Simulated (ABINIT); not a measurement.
BaF2 (Fm-3m): ε∞ against volume

The cell of BaF2 (Fm-3m) is scaled evenly and the response computed anew at each volume, on one mesh. The atoms keep their fractional positions.

Cell: a, b, c = 4.384, 4.384, 4.384 Å (primitive vectors), 3 atoms.

Method: ABINIT 10.8.3, LDA, independent particles, k-mesh 9×9×9, Lorentzian half width 0.04 eV.

Launch of the response step: `optic optic.abi`. The series took 4.6 min in all, its band step included, on 4 threads of Arm Neoverse V2 (shared host).

```tsv
V/V₀	V (Å³, primitive cell)	ε∞
0.94	56.01	?
0.97	57.80	2.5126
1.00	59.58	2.4837
1.03	61.37	2.4519
1.06	63.16	2.4272
```

For small changes the quantity should be close to linear in ln V.

Working, on the rows shown:

| x = ln(V/V₀) | y = ε∞ |
| --- | --- |
| -0.0304592 | 2.5126 |
| 0 | 2.4837 |
| 0.0295588 | 2.4519 |
| 0.0582689 | 2.4272 |

Means: x̄ = 0.014342, ȳ = 2.4688. Σ(x − x̄)(y − ȳ) = -0.004261, Σ(x − x̄)² = 0.004374. Slope = -0.004261 / 0.004374 = -0.9741; intercept = ȳ − slope · x̄ = 2.4828. The line misses the rows shown by at most 0.0021.

**Question.** Predict the last column of the withheld row from the fit.

**Answer.** At x = -0.061875 the line gives y = 2.5431. The run gave 2.5490, so the extrapolation is off by 0.0059, 5 % of the range in the table.

Between the rows on either side of x = 0 the slope is (2.4519 − 2.5126) / (0.029559 − (-0.030459)) = -1.011. So d ln ε∞/d ln V = -0.41 at V₀: ε∞ rises under slight compression. Fixed polarisabilities with Lorentz local fields (Clausius-Mossotti) would give −(ε − 1)(ε + 2)/3ε = -0.89, so the polarisability itself falls as the cell is compressed. The slopes between neighbouring rows jump (-1.2, -0.95, -1.1, -0.86), which marks a change of the band edge or numerical noise, so this slope is rough. Excitons are left out and so are local fields; LDA gaps are as a rule too small. The values come from a sum over the points of one k-mesh and carry its error, which grows as the direct gap shrinks. Spin-orbit coupling is left out.

[Logs are printed without paths, hosts, clocks, repeated set-up lines and the standing remarks that a program may print on its own settings, such as how far it seeks lower states.]
